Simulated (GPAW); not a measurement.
# How NbC (Niobocarbide) absorbs and reflects light

Aim: the dielectric function of NbC (Niobocarbide), and the optical constants that follow from it.

Calculated with GPAW 26.7.0; DFT, PBE, plane-wave PAW (GPAW data sets), scalar-relativistic, RPA, optical limit.

**1. The starting structure**

It takes space group Fm-3m (No. 225, cubic). Conventional cell: a = 4.469 Å, b = 4.469 Å, c = 4.469 Å, α = 90.00°, β = 90.00°, γ = 90.00°. Nearest to Nb lie 6 C at 2.23 Å. Nearest to C lie 6 Nb at 2.23 Å. Farther neighbours are not listed.

As a file:

```cif
data_structure
_symmetry_space_group_name_H-M 'P 1'
_symmetry_Int_Tables_number 1
_cell_length_a 3.1601
_cell_length_b 3.1601
_cell_length_c 3.1601
_cell_angle_alpha 60.000
_cell_angle_beta 60.000
_cell_angle_gamma 60.000
_cell_volume 22.32
loop_
_atom_site_label
_atom_site_type_symbol
_atom_site_fract_x
_atom_site_fract_y
_atom_site_fract_z
_atom_site_occupancy
Nb1 Nb 0.00000 0.00000 0.00000 1
C2 C 0.50000 0.50000 0.50000 1
```

**2. Ground state**

First the ground state: is it a metal or has it a gap?

This step: DFT, PBE, plane-wave PAW (GPAW data sets), scalar-relativistic, ground state (GPAW 26.7.0).

Input file gs.py:

```python
from ase import Atoms
from ase.dft.bandgap import bandgap
from gpaw import GPAW, PW, FermiDirac

atoms = Atoms(['Nb', 'C'],
              cell=[[0.000000000000, 2.234550000000, 2.234550000000],
                    [2.234550000000, 0.000000000000, 2.234550000000],
                    [2.234550000000, 2.234550000000, 0.000000000000]],
              scaled_positions=[[0.000000000000, 0.000000000000, 0.000000000000],
                                [0.500000000000, 0.500000000000, 0.500000000000]],
              pbc=[True, True, True])
atoms.calc = GPAW(mode=PW(500), xc='PBE', kpts={'size': (9, 9, 9), 'gamma': True},
                  occupations=FermiDirac(0.05), maxiter=150, txt='gs.txt')
print('energy (eV)', atoms.get_potential_energy())
print('Fermi level (eV)', atoms.calc.get_fermi_level())
print('valence electrons', atoms.calc.get_number_of_electrons())
print('gap (eV)', bandgap(atoms.calc, output=None)[0])
print('direct gap (eV)', bandgap(atoms.calc, direct=True, output=None)[0])
atoms.calc.write('gs.gpw')
```

Run with:

```console
$ OMP_NUM_THREADS=1 python gs.py
```

Numbers of over 12 decimals in the logs are rounded to 6 here.

The program printed:

```text
__  _  _
 | _ |_)|_||  |
 |__||  | ||/\| - 26.7.0

Versions:
  Python: 3.12.14
  ASE:    3.29.0
  Numpy:  2.5.5
  Scipy:  1.18.1
  Libxc:  7.0.0

Input parameters:
  mode=PW(ecut=500.0),
  kpts=MonkhorstPack(size=(9, 9, 9), gamma=True),
  maxiter=150,
  occupations=Occupations(name='fermi-dirac', width=0.05, fixmagmom=False),
  xc=XC(name='PBE')

Diagonalizing LCAO Hamiltonian
Converting LCAO to pw mode

              C

       Nb

Atoms  # Å, Bohr magnetons
|   | symbol |        x |        y |        z |    initial magnetic moments |
| 0 |     Nb | 0.000000 | 0.000000 | 0.000000 | ( 0.0000,  0.0000,  0.0000) |
| 1 |      C | 2.234550 | 2.234550 | 2.234550 | ( 0.0000,  0.0000,  0.0000) |

Unit cell  # Å
| periodic |        x |        y |        z |  lengths |    angles |
|      yes | 0.000000 | 2.234550 | 2.234550 | 3.160131 | 60.000000 |
|      yes | 2.234550 | 0.000000 | 2.234550 | 3.160131 | 60.000000 |
|      yes | 2.234550 | 2.234550 | 0.000000 | 3.160131 | 60.000000 |

Number of symmetries: 48
Symmetry operations  # r_c * U_cc + t_c -> r_c
|    | kind |            matrix            |
|  0 |  σ   |  1, 0, 0,  1, 0,-1,  1,-1, 0 |
|  1 |  C2  |  1, 0, 0,  1,-1, 0,  1, 0,-1 |
|  2 |  E   |  1, 0, 0,  0, 1, 0,  0, 0, 1 |
|  3 |  σ   |  1, 0, 0,  0, 0, 1,  0, 1, 0 |
|  4 |  C4  |  1, 0,-1,  1, 0, 0,  1,-1, 0 |
|  5 |  S6  |  1, 0,-1,  1,-1, 0,  1, 0, 0 |
|  6 |  σ   |  1, 0,-1,  0, 1,-1,  0, 0,-1 |
|  7 |  C3  |  1, 0,-1,  0, 0,-1,  0, 1,-1 |
|  8 |  S6  |  1,-1, 0,  1, 0, 0,  1, 0,-1 |
|  9 |  C4  |  1,-1, 0,  1, 0,-1,  1, 0, 0 |
| 10 |  C3  |  1,-1, 0,  0,-1, 1,  0,-1, 0 |
| 11 |  σ   |  1,-1, 0,  0,-1, 0,  0,-1, 1 |
| 12 |  σ   |  0, 1, 0,  1, 0, 0,  0, 0, 1 |
| 13 |  C4  |  0, 1, 0,  0, 1,-1, -1, 1, 0 |
| 14 |  C3  |  0, 1, 0,  0, 0, 1,  1, 0, 0 |
| 15 |  S6  |  0, 1, 0, -1, 1, 0,  0, 1,-1 |
| 16 |  C2  |  0, 1,-1,  1, 0,-1,  0, 0,-1 |
| 17 |  σ   |  0, 1,-1,  0, 1, 0, -1, 1, 0 |
| 18 |  S4  |  0, 1,-1,  0, 0,-1,  1, 0,-1 |
| 19 |  C4  |  0, 1,-1, -1, 1, 0,  0, 1, 0 |
| 20 |  C3  |  0, 0, 1,  1, 0, 0,  0, 1, 0 |
| 21 |  σ   |  0, 0, 1,  0, 1, 0,  1, 0, 0 |
| 22 |  S6  |  0, 0, 1,  0,-1, 1, -1, 0, 1 |
| 23 |  C4  |  0, 0, 1, -1, 0, 1,  0,-1, 1 |
| 24 |  S4  |  0, 0,-1,  1, 0,-1,  0, 1,-1 |
| 25 |  C3  |  0, 0,-1,  0, 1,-1,  1, 0,-1 |
| 26 |  C2  |  0, 0,-1,  0,-1, 0, -1, 0, 0 |
| 27 |  S6  |  0, 0,-1, -1, 0, 0,  0,-1, 0 |
| 28 |  S4  |  0,-1, 1,  1,-1, 0,  0,-1, 0 |
| 29 |  C4  |  0,-1, 1,  0, 0, 1, -1, 0, 1 |
| 30 |  C2  |  0,-1, 1,  0,-1, 0,  1,-1, 0 |
| 31 |  σ   |  0,-1, 1, -1, 0, 1,  0, 0, 1 |
| 32 |  C3  |  0,-1, 0,  1,-1, 0,  0,-1, 1 |
| 33 |  S6  |  0,-1, 0,  0, 0,-1, -1, 0, 0 |
| 34 |  S4  |  0,-1, 0,  0,-1, 1,  1,-1, 0 |
| 35 |  C2  |  0,-1, 0, -1, 0, 0,  0, 0,-1 |
| 36 |  C2  | -1, 1, 0,  0, 1, 0,  0, 1,-1 |
| 37 |  S6  | -1, 1, 0,  0, 1,-1,  0, 1, 0 |
| 38 |  S4  | -1, 1, 0, -1, 0, 1, -1, 0, 0 |
| 39 |  C3  | -1, 1, 0, -1, 0, 0, -1, 0, 1 |
| 40 |  S6  | -1, 0, 1,  0, 0, 1,  0,-1, 1 |
| 41 |  C2  | -1, 0, 1,  0,-1, 1,  0, 0, 1 |
| 42 |  C3  | -1, 0, 1, -1, 1, 0, -1, 0, 0 |
| 43 |  S4  | -1, 0, 1, -1, 0, 0, -1, 1, 0 |
| 44 |  C2  | -1, 0, 0,  0, 0,-1,  0,-1, 0 |
| 45 |  i   | -1, 0, 0,  0,-1, 0,  0, 0,-1 |
| 46 |  σ   | -1, 0, 0, -1, 1, 0, -1, 0, 1 |
| 47 |  C2  | -1, 0, 0, -1, 0, 1, -1, 1, 0 |

BZ-sampling:
  Number of BZ points: 729
  Number of IBZ points: 35

  Monkhorst-Pack size: [9, 9, 9]
  Monkhorst-Pack shift: [0, 0, 0]

K-points  # in reciprocal-cell coordinates
|     |                                coordinates |     weight |
|   0 | (  0.00000000,   0.00000000,   0.00000000) | 0.00137174 |
|   1 | (  0.11111111,   0.11111111,   0.00000000) | 0.00823045 |
|   2 | (  0.11111111,   0.11111111,   0.11111111) | 0.01097394 |
|   3 | (  0.22222222,   0.11111111,   0.11111111) | 0.01646091 |
|   4 | (  0.22222222,   0.22222222,   0.00000000) | 0.00823045 |
|   5 | (  0.22222222,   0.22222222,   0.11111111) | 0.03292181 |
|   6 | (  0.22222222,   0.22222222,   0.22222222) | 0.01097394 |
|   7 | (  0.33333333,   0.22222222,   0.11111111) | 0.03292181 |
|   8 | (  0.33333333,   0.22222222,   0.22222222) | 0.03292181 |
|   9 | (  0.33333333,   0.33333333,  -0.33333333) | 0.01646091 |
| ... |                                            |            |
|  34 | (  0.44444444,   0.44444444,   0.44444444) | 0.01097394 |

Plane wave coefficients: 576
Cutoff: 500.0 eV

Spin-components: 1 (collinear spins)
Bands:           15
Projectors:      11
Spin-degeneracy: 2
Datatype:        complex128

Parallelization:
  kpt:    1
  domain: 1
  band:   1

Density:
  Valence electrons: 17.0
  Components: 1
  Grid points: [18 18 18]
  Charge: 0.0  # |e|

Potential:
  Grid points: [18 18 18]

species:
  Nb:
    name:    Niobium
    id:
    Z:       41.0
    valence: 13
    core:    28
    charge:  0.0  # [|e|]
    compensation charges:
      type: gauss
      rc: 0.40  # [Å]
      lmax: 2
    cutoffs:
      filter: 2.35  # [Å]
      core: 1.51  # [Å]
    projectors
    | kind |    occ | energy [eV] | rcut [Å] |
    |   4s |  2.000 |     -58.361 |    1.323 |
    |   5s |  1.000 |      -3.980 |    1.323 |
    |   4p |  6.000 |     -34.526 |    1.323 |
    |   5p |  0.000 |      -1.111 |    1.323 |
    |   4d |  4.000 |      -3.041 |    1.244 |
    |    d |        |      24.171 |    1.244 |

    Using partial waves for Nb as LCAO basis

  C:
    name:    Carbon
    id:
    Z:       6.0
    valence: 4
    core:    2
    charge:  0.0  # [|e|]
    compensation charges:
      type: gauss
      rc: 0.20  # [Å]
      lmax: 2
    cutoffs:
      filter: 1.14  # [Å]
      core: 1.14  # [Å]
    projectors
    | kind |    occ | energy [eV] | rcut [Å] |
    |   2s |  2.000 |     -13.751 |    0.635 |
    |   2p |  2.000 |      -5.284 |    0.635 |
    |    s |        |      13.461 |    0.635 |
    |    p |        |      21.927 |    0.635 |
    |    d |        |       0.000 |    0.635 |

    Using partial waves for C as LCAO basis

Reference energy: -104933.775905  # eV

eigensolver:
  PPCG
  Converge bands: occupied
  niter=2

density mixing:
  MSR1-Mixer
  Pratt-step length: 0.05
  Maximum mixing coefficient: 0.75
  Old densities: 10
  SVD Regularization: 0.005
  Good broyden scale: 1.0
  Trust region scale: 1.0
  Backstep threshold: 4.0
  History deletion threshold: 6.0
  Fourier metric: weight=20.0, sigma=0.015

occupation numbers:
  Fermi-Dirac:
    width: 0.0500  # eV

poisson solver:
  ecut: 4000.0  # eV

xc functional:
  name: PBE with 2 nearest neighbor stencil

convergence criteria:
- Maximum [total energy] change in last 3 cyles: 0.0005 eV / valence electron
- Maximum integral of absolute [dens]ity change: 0.0001 electrons / valence electron
- Maximum integral of absolute [eigenst]ate change: 4e-08 eV^2 / valence electron
maximum number of iterations: 150

SCF iterations
|iter     |      energy | eigst |  dens |
|iter:   1||  -24.577120 | +0.14 |       |
|iter:   2||  -23.414872 | -1.72 | -0.73 |
|iter:   3||  -20.723162 | -0.57 | -0.80 |
|iter:   4||  -20.693093 | -2.48 | -1.57 |
|iter:   5||  -20.695749 | -2.69 | -1.81 |
|iter:   6||  -20.693457c| -3.69 | -2.36 |
|iter:   7||  -20.693498c| -5.67 | -3.18 |
|iter:   8||  -20.693493c| -6.89 | -3.91 |
|iter:   9||  -20.693495c| -7.94c| -4.43c|

Converged in 9 steps
SCF loop duration: 8.123 s (0.903 s/step)
Energy contributions relative to reference atoms: (reference = -104933.775905)

Energy contributions:
  Kinetic:           8.968266
  Coulomb:         -14.518990
  Zero:             -0.112285
  External:          0.000000
  Xc:              -15.024007
  Entropy:          -0.012958
  Spinorbit:         0.000000
  ----------------------------
  Free energy:     -20.699974
  Extrapolated:    -20.693495

dipole moment: (-16.367622, -16.367622, -16.367622)  # |e|*Ang

Fermi level: 13.275
Eigenvalues  # (at kpt = [0.000, 0.000, 0.000])
| band index |      eig [eV] | occ [0-2] |
|          0 |       -42.465 |     2.000 |
|        ... |               |           |
|          3 |       -18.216 |     2.000 |
|          4 |        -0.139 |     2.000 |
|          5 |        11.992 |     2.000 |
|          6 |        11.992 |     2.000 |
|          7 |        11.992 |     2.000 |
|          8 |        13.066 |     1.970 |
|          9 |        13.066 |     1.970 |
|         10 |        13.066 |     1.970 |
|         11 |        13.660 |     0.001 |
|         12 |        13.660 |     0.001 |
|         13 |        20.900 |     0.000 |
|         14 |        35.434 |     0.000 |

No gap
No difference between direct/indirect transitions

--- standard output ---
energy (eV) -20.693495
Fermi level (eV) 13.274724
valence electrons 17.0
gap (eV) 0.0
direct gap (eV) 0.0
```

Wall time 11 s (1 thread of Arm Neoverse V1, shared host); peak memory 0.14 GiB.

Read-outs, printed or worked out from the files:

| Item | Value |
| --- | --- |
| energy | -20.69 eV |
| Fermi energy | 13.27 eV |
| electrons | 17 |

There are states at the Fermi level within the smearing, so the occupations stay smeared and the carriers get a Drude term.

**3. Bands for the response**

At the fixed density, many empty bands are solved on the mesh of the response, since the spectrum sums over them.

This step: DFT, PBE, plane-wave PAW (GPAW data sets), scalar-relativistic, bands at fixed density (GPAW 26.7.0).

Input file nscf.py:

```python
from ase.dft.bandgap import bandgap
from gpaw import GPAW, FermiDirac

calc = GPAW('gs.gpw').fixed_density(kpts={'size': (17, 17, 17), 'gamma': True}, nbands=34, convergence={'bands': 28},
                                    occupations=FermiDirac(0.05), txt='nscf.txt')
print('gap (eV)', bandgap(calc, output=None)[0])
print('direct gap (eV)', bandgap(calc, direct=True, output=None)[0])
print('top band over the Fermi level (eV)', min(calc.get_eigenvalues(kpt=k)[27] for k in range(len(calc.get_ibz_k_points()))) - calc.get_fermi_level())
calc.write('full.gpw', mode='all')
```

Run with:

```console
$ OMP_NUM_THREADS=1 python nscf.py
```

The program printed:

```text
Diagonalizing LCAO Hamiltonian
Converting LCAO to pw mode
convergence criteria:
- Maximum integral of absolute [eigenst]ate change: 4e-08 eV^2 / valence electron
maximum number of iterations: 150

SCF iterations
|iter     |      energy | eigst |  dens |
|iter:   1||             | +3.10 |       |
|iter:   2||             | +1.24 |       |
|iter:   3||             | -0.43 |       |
|iter:   4||             | -1.86 |       |
|iter:   5||             | -3.51 |       |
|iter:   6||             | -4.89 |       |
|iter:   7||             | -6.48 |       |
|iter:   8||             | -7.34 |       |
|iter:   9||             | -8.02c|       |
SCF steps: 9
  __  _  _
 | _ |_)|_||  |
 |__||  | ||/\| - 26.7.0

Versions:
  Python: 3.12.14
  ASE:    3.29.0
  Numpy:  2.5.5
  Scipy:  1.18.1
  Libxc:  7.0.0

Input parameters:
  mode=PW(ecut=500.0),
  convergence={'bands': 28},
  gpts=array([18, 18, 18]),
  kpts=MonkhorstPack(size=(17, 17, 17), gamma=True),
  maxiter=150,
  nbands=34,
  occupations=Occupations(name='fermi-dirac', width=0.05, fixmagmom=False),
  parallel={},
  xc=XC(name='PBE')

--- standard output ---
gap (eV) 0.0
direct gap (eV) 0.0
top band over the Fermi level (eV) 35.235046
```

Elapsed: 74 s, on 1 thread; peak memory 0.21 GiB.

**4. Dielectric function, RPA**

Local fields let the induced charge screen the field inside the cell, which as a rule lowers ε, most along directions where the density is uneven.

This step: DFT, PBE, plane-wave PAW (GPAW data sets), scalar-relativistic, RPA, optical limit (GPAW 26.7.0).

Input file df.py:

```python
from gpaw.response.df import DielectricFunction

df = DielectricFunction('full.gpw', frequencies={'type': 'nonlinear', 'domega0': 0.03, 'omega2': 8},
                        ecut=50,
                        eta=0.15,
                        nbands=28,
                        rate=0.05,
                        txt='df.txt')
for direction in ['x']:
    df.get_dielectric_function(xc='RPA', direction=direction, filename=f'df_{direction}.csv')
```

Run with:

```console
$ OMP_NUM_THREADS=1 python df.py
```

The program printed:

```text
Using integrator: PointIntegrator
NonLinearFrequencyDescriptor(from 0.000 to 98.221 eV, 539 points)
Nonperiodic BCs:  [False False False]
Using integrator: PointIntegrator
NonLinearFrequencyDescriptor(from 0.000 to 98.221 eV, 539 points)
Nonperiodic BCs:  [False False False]
Using integrator: PointIntegrator

Calculating chi0 body with:
    Ground state adapter containing:
    Number of spins: 1
    Number of kpoints: 4913
    Number of irreducible kpoints: 165
    Number of completely occupied states: 8
    Number of partially occupied states: 13

    Linear response parametrization:
    q_c: [0.0, 0.0, 0.0]
    Number of frequency points: 539
    Planewave cutoff: 50.0
    Number of bands: 28
    Number of planewaves: 15
    Broadening (eta): 0.15

Integrating chi0 body.

Symmetries of q_c:
    Direct symmetries (Uq -> q): 48
    Indirect symmetries (TUq -> q): 0
In total 48 allowed symmetries.

165 groups of equivalent kpoints. 96.641563% reduction.

Integral kind: spectral function

Calculating chi0 optical extensions with:
    Ground state adapter containing:
    Number of spins: 1
    Number of kpoints: 4913
    Number of irreducible kpoints: 165
    Number of completely occupied states: 8
    Number of partially occupied states: 13

    Linear response parametrization:
    Number of frequency points: 539
    Planewave cutoff: 50.0
    Number of bands: 28
    Number of planewaves: 15
    Broadening (eta): 0.15
Integrating chi0 head and wings.

Symmetries of q_c:
    Direct symmetries (Uq -> q): 48
    Indirect symmetries (TUq -> q): 0
In total 48 allowed symmetries.

165 groups of equivalent kpoints. 96.641563% reduction.

Integral kind: spectral function wings

Calculating drude chi0 with:
    Number of frequency points:539
    Plasma frequency decay rate: 0.05 eV

    Ground state adapter containing:
    Number of spins: 1
    Number of kpoints: 4913
    Number of irreducible kpoints: 165
    Number of completely occupied states: 8
    Number of partially occupied states: 13

Symmetries of q_c:
    Direct symmetries (Uq -> q): 48
    Indirect symmetries (TUq -> q): 0
In total 48 allowed symmetries.

165 groups of equivalent kpoints. 96.641563% reduction.

Integral kind: intraband
Plasma frequency:
[[5.87-0.j 0.  +0.j 0.  -0.j]
 [0.  +0.j 5.87-0.j 0.  -0.j]
 [0.  +0.j 0.  -0.j 5.87-0.j]]
```

It took 22 s on 1 thread; peak memory 0.23 GiB.

(Part 1 of 2 ends here.)

[Machine, clock and banner lines and Python warnings are left out of the logs.]

[Logs are printed without paths, hosts, clocks, repeated set-up lines and the standing remarks that a program may print on its own settings, such as how far it seeks lower states.]

[Hosts, paths, dates, database ids (printed as entryN), source tags and the programs' standing remarks are cut or masked in the printed files.]
